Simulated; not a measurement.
# P_B in BP (F-43m), charge −2, part 2 of 2

One charge state (−2) of a antisite in BP (F-43m), run in a cell of 54 host atoms with 1 B taken out and 1 P put in.

Plane-wave PAW DFT, r2SCAN; relaxation and single points of a defect supercell at fixed charge in a uniform background.

So far: Set-up; Relaxing the atoms, r2SCAN.

### 3. Single point

Level of this step: plane-wave PAW DFT, r2SCAN; single point of a charged defect supercell on the structure relaxed with r2SCAN; PAW set soft_1.

This run also reports how far each state near the gap is spread.

File qm2.point/input.yaml:

```yaml
crystal:
  checkpoint: "../qm2.relax.run"
  host: checkpoint
total_charge: -2
basis:
  ecutwfc: 500
  xc_grid: 2
hamiltonian:
  xc: r2scan
  pseudopotentials: { kind: paw, paw: { folder: soft_1 } }
kpoints:
  mp_grid: { grid: [2, 2, 2], shift: [0.5, 0.5, 0.5] }
scf:
  occupations: { method: fixed }
  max_iter: 100
output:
  forces: true
  eigenvalues: true
  charged_corrections:
    epsilon: 9.31
    static_epsilon: 9.42
    defect_position: [0.666667, 0.333333, 0.666667]
  eigenstates: { localisation: true }
  populations: true
checkpoint:
  read: "../qm2.relax.run"
  write: "../qm2.point.run"
  compress: false
  write_wavefunctions: false
  write_every: 100000
```

Command:

```sh
$ dft run input.yaml --threads 4 --pin off --max-ram 7536MiB --backend cpu --events-out ev --progress --plain --runs-dir out
```

Numbers of over 12 decimals in the logs are rounded to 6 here.

Log:

```text
[...]
crystal.checkpoint: the structure is that of <dir>, a `relax` run, at its step 8: its result, under r2scan at a charge of -2 e; 54 atoms read, 0 with a starting moment; crystal.structure_sha256 for this input is
[...]
Crystal: 54 atoms, lattice volume = 630.129 Å³
Basis set: ecut = 500 eV, 16049 PW (Γ), exchange–correlation on 144×144×144 points (8 copies of the dense FFT grid, shifted against one another)
Bands: 164, of which v1, the nominal top of the filled ones, is band 110 counted from 1 (109 counted from 0)
Symmetry: 1 space group operations
[...]
k-points: 4 of 8 (time reversal used)
[...]
Stability of the state it starts from, as read at its close in the unpolarized treatment: not read negative (Ritz values of 1 − χ₀K, real part plus size of imaginary part, from 0.99 to 2.2, by its mixing steps under no symmetry)
[...]
SCF iter   1: F=—  HF=-25326.604857 eV  |F-HF|=—  |Δ(HF+E_count)|=         —  Δρ=7.29e-7  dr2=3.34e-9  dr2_τ=8.91e-11  ethr=4.81e-12  ⟨swp⟩=3.0  Hψ=1537  notcnv=0
[...]
SCF iter   2: F=-25326.604857 eV  HF=-25326.604857 eV  |F-HF|=8.26e-10  |Δ(HF+E_count)|=   1.41e-9  Δρ=4.78e-7  dr2=1.38e-9  dr2_τ=1.67e-11  ethr=1.52e-12  ⟨swp⟩=2.8  Hψ=1115  notcnv=0
SCF 1 converged in 2 iterations: F = -25326.604857 eV  dr2 = 1.38e-9
[...]
SCF converged after 2 iterations
Free energy (F): -25326.604857 eV
[...]
Internal energy: -25326.604857 eV  (E = F + TS)
E sigma→0 (E₀):  -25326.604857 eV
Fermi energy:    11.371790 eV
[...]
--- Forces (eV/Å), atoms counted from 1 ---
  atom   1  B      0.00303532     0.00337615    -0.00003667
  atom   2  P     -0.00169532     0.00096480    -0.00157077
  [... 2 atoms left out ...]
  atom   5  B      0.00394573    -0.00355375     0.00474171
  [... 16 atoms left out ...]
  atom  22  P     -0.00060593     0.00383100    -0.00267235
  [... 1 atom left out ...]
  atom  24  P     -0.00961685    -0.01217342     0.01119533
  atom  25  B      0.00012662     0.00374604     0.00351703
  [... 2 atoms left out ...]
  atom  28  P     -0.00477029     0.00677517    -0.00848195
  [... 8 atoms left out ...]
  atom  37  B      0.00421209    -0.00049814     0.00149588
  [... 2 atoms left out ...]
  atom  40  P      0.00959730    -0.00975119    -0.01085097
  [... 2 atoms left out ...]
  atom  43  B     -0.00461568    -0.00321293     0.00014936
  [... 3 atoms left out ...]
  atom  47  P      0.00256863     0.00846508     0.00293482
  [... 5 atoms left out ...]
  atom  53  B      0.00029490    -0.00001519    -0.00060925
  [... 1 atom left out ...]
  max |Σ_I F_I| component: 3.82e-3 eV/Å
--- Charged-cell corrections in eV (Makov–Payne, q = -2.000 e, ε = 9.310 of the electrons, 9.420 with the ions) ---
[...]
E_corr1          = +1.042146  (monopole, q²α_M/2εL)
  F Makov-Payne    = n/a  (the rows are of the electrons' constant alone; dft place-levels tells what screens the charge)
[...]
--- Band table (eV) ---
[...]
[... further k-points left out ...]
--- Löwdin populations: 54 sites ---
  site symbol       q [e]
     0      B      3.6750
     1      P      4.3137
  [... 2 atoms left out ...]
     4      B      3.6930
  [... 16 atoms left out ...]
    21      P      4.4973
  [... 1 atom left out ...]
    23      P      4.3564
    24      B      3.6893
  [... 2 atoms left out ...]
    27      P      4.3848
  [... 8 atoms left out ...]
    36      B      3.6929
  [... 2 atoms left out ...]
    39      P      4.3566
  [... 2 atoms left out ...]
    42      B      3.6947
  [... 3 atoms left out ...]
    46      P      4.9326
  [... 5 atoms left out ...]
    52      B      3.6952
  [... 1 atom left out ...]
  spilling = 0.011091 (of n_electrons = 220.000000)
```

Elapsed: 38 s, on 4 threads of Arm Neoverse N1, shared host; peak memory 2.6 GiB.

From eigenstates.tsv, first k-point; energies on the run's zero. The participation number counts the atoms that a state is spread over, of 54; bands count from 0.

```tsv
spin	band	energy (eV)	occupation	participation	largest share on	share
both	104	8.098	2.00	53.0	B33	0.03
both	105	8.295	2.00	53.4	P47	0.03
both	106	9.031	2.00	52.7	B1	0.02
both	107	9.041	2.00	52.9	B27	0.02
both	108	10.684	2.00	34.1	P47	0.07
both	109	10.963	2.00	39.8	P47	0.08
both	110	11.029	0.00	45.4	P47	0.06
both	111	11.073	0.00	23.2	P47	0.14
both	112	11.344	0.00	45.0	P28	0.04
both	113	11.366	0.00	45.1	P24	0.04
both	114	11.549	0.00	49.7	P14	0.04
```

Valence electrons by atom (Löwdin), nearest atoms first, with the excess over far atoms of the same element, which can also hold differences between inequivalent host sites (the log counts sites from 0):

```tsv
atom	distance from the centre (Å)	electrons	excess
P47	0.08	4.933	0.617
P24	2.15	4.356	0.041
P40	2.16	4.357	0.041
P28	2.16	4.385	0.069
P22	2.27	4.497	0.182
B37	3.22	3.693	0.022
B5	3.22	3.693	0.022
B53	3.23	3.695	0.024
```

From the caveats of place-levels on the r2SCAN run of this state at a 2×2×2 shifted mesh, each cut to its opening words:

- charge −2: it parts from the run at its places by a charge that spreads by about 1.7 Å along one vector (1.4 Å or more is wide), by its potential at epsilon 9.31, taken [...]
- charge −2: a band-filling correction moves a carrier to the host's band edge, which changes its energy by -1.604 eV
- charge −2: filled levels lie above empty ones at the fixed electron count

### 4. What came out

| Quantity | Value |
| --- | --- |
| charge | −2 |
| total moment | none, the run has no spin polarisation |
| energy gained in the first finished relaxation of this state as set up | 3.31 eV, from the randomly displaced start |
| largest displacement from the ideal sites | 0.31 Å |
| neighbours of P47 | P 2.12, P 2.12, P 2.16, P 2.35, B 3.16, B 3.16, B 3.18, B 3.20, B 3.20 Å |
| move of P47 off its site | 0.08 Å |
| states at the filling edge | highest filled above lowest empty |

**Reading.** At charge −2 the cell relaxes by 3.31 eV from its start (a figure that depends in part on that start) in its first finished relaxation; after the last one (r2SCAN) atoms stand up to 0.31 Å from the ideal sites. place-levels (r2SCAN) holds charge −2 at 0 μB (lowest) and 2 μB (0.10 eV over the lowest), and puts (−1/−2) at 1.45 eV (with band filling) (no change of the lowest state) above the valence top, with a gap of 1.41 eV. The energy fell by 3.313 eV from the randomly displaced start; against the sites as typed, P22 ends farthest off, by 0.31 Å, once the mean shift is taken out. Against a neutral run at the same places, place-levels reads the difference in charge as wide (1.70 Å where it is widest against the cell, wide from 1.36 Å); the carrier so read can be that of either run. Under r2SCAN at a 2×2×2 shifted mesh, the highest filled level lies above the lowest empty one, over k-points or spin channels, which fixed occupations don't describe. Under r2SCAN at a 2×2×2 shifted mesh, the place-levels run that reads this state adds a band-filling term of -1.60 eV, which it does where it finds carriers beyond a band edge of the host. Keep in mind: r2SCAN makes the gap too small and tends to spread out bound carriers.

[Logs are printed without paths, hosts, clocks, repeated set-up lines and the standing remarks that a program may print on its own settings, such as how far it seeks lower states.]

[Hosts, paths, dates, database ids (printed as entryN), source tags and the programs' standing remarks are cut or masked in the printed files.]

[A defect's name tells the site on which it was built; relaxed atoms can leave that site.]

[For some hosts the program warned that the k-mesh of the response run may be too coarse for force constants and the static dielectric constant; such warnings are not shown here.]
